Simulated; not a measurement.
# CsPbF3 (Pm-3m): phonons and vibrational spectra

Wanted: vibrations and spectra of CsPbF3 (Pm-3m); the cell is already relaxed. After the zone centre comes a 2×2×2 q mesh on a 6×6×6 k mesh.

Program: an electronic-structure code. Level of theory: DFT PBEsol, scalar-relativistic, plane waves, PAW; PAW set soft_1. Results are calculated unless marked as measured.

**1. Starting point**

It takes space group Pm-3m (No. 221, cubic). The conventional cell has a = 4.814 Å, b = 4.814 Å, c = 4.814 Å, α = 90.00°, β = 90.00°, γ = 90.00°. Cs has 12 F at 3.40 Å nearest. Nearest to Pb lie 6 F at 2.41 Å. Nearest to F lie 2 Pb at 2.41 Å and 4 Cs at 3.40 Å. Farther neighbours and most contacts between anions are not listed.

**2. Zone-centre response**

The cell comes from relaxations at this level that are not shown. The zone centre comes first: it holds the modes that light can see, as far as symmetry allows. The response to a homogeneous field gives the Born charges and the dielectric tensor, and its change with displacement the Raman tensors.

Contents of input.yaml:

```yaml
crystal:
  lattice:
    - [4.8142946559, 0.0, 0.0]
    - [0.0, 4.8142946559, 0.0]
    - [0.0, 0.0, 4.8142946559]
  atoms:
    - { symbol: Cs, position: [0.5, 0.5, 0.5] }
    - { symbol: Pb, position: [0.0, 0.0, 0.0] }
    - { symbol: F, position: [0.5, 0.0, 0.0] }
    - { symbol: F, position: [0.0, 0.5, 0.0] }
    - { symbol: F, position: [0.0, 0.0, 0.5] }
kpoints:
  mp_grid: { grid: [6, 6, 6] }
hamiltonian:
  xc: pbesol
  pseudopotentials: { kind: paw, paw: { folder: soft_1 }, xc_functional: pbe }
scf:
  occupations: { method: fixed }
output:
  eigenvalues: true
phonons:
  method: dfpt
  dielectric: true
  rigid_motions: translations
  raman: true
```

Command:

```console
$ dft run input.yaml --threads 4 --pin off --max-ram 10240MiB --backend cpu --events-out ev --progress --plain --runs-dir out
```

Planned after this: phonons on a q mesh; another isotope. Settings of the main run: cutoff 420 eV, 6×6×6 k-mesh, 2×2×2 q-mesh, fixed occupations, PAW set soft 1.

**Question.** What will these runs give for the highest optical mode at the zone centre and top of the zone-centre spectrum with the field?

Modes are clearly imaginary (beyond 10i cm⁻¹) at 3 of the 4 irreducible wavevectors, most at q = (-0.5, -0.5, -0.5) (68.3i cm⁻¹), so this structure is not a minimum of the energy. Without the field, the optical modes at Γ span -52 to 170 cm⁻¹ (negative means imaginary). The highest mode in this list at Γ, 169.8 cm⁻¹, is mostly motion of F (85 % of the kinetic energy).

```
volume per atom                                         : 22.3 Å³
gap on the k-mesh                                       : 2.63 eV
highest optical mode at the zone centre (no LO-TO term) : 170 cm⁻¹
top of the zone-centre spectrum with the field          : 348 cm⁻¹
lowest optical zone-centre mode                         : -51.6 cm⁻¹
mean high-frequency dielectric constant                 : 3.08
largest Born charge (third of the trace)                : 3.29 e
lowest mode on the q mesh (acoustic modes at Γ apart)   : -68.3 cm⁻¹
highest frequency on the path or at a solved wavevector : 423 cm⁻¹
imaginary modes on the 2×2×2 q mesh                     : yes
```

With the macroscopic field of the longitudinal modes the top of the zone-centre spectrum lies at 348 cm⁻¹, against 170 cm⁻¹ without it. Among the real modes, the strongest infrared line is at 170 cm⁻¹. Spin-orbit coupling is left out, which can matter for the heavy elements here. The PAW files were made for PBE and serve the other functionals too. These are harmonic frequencies at zero temperature: anharmonic shifts, linewidths and thermal expansion are left out.

Measured cost of this study's runs, whether or not they are used above (PBEsol, CsPbF3, 5 atoms, k-mesh 6×6×6, cutoff 420 eV), all on 4 threads of Arm Neoverse V2, shared host:

| run | q-mesh | wall time |
| --- | --- | --- |
| DFPT phonons and Raman tensors | – | 3 min |
| DFPT phonons | 2×2×2 | 2 min |

[Logs are printed without paths, hosts, clocks, repeated set-up lines and the standing remarks that a program may print on its own settings, such as how far it seeks lower states.]

[Hosts, paths, dates, database ids (printed as entryN), source tags and the programs' standing remarks are cut or masked in the printed files.]
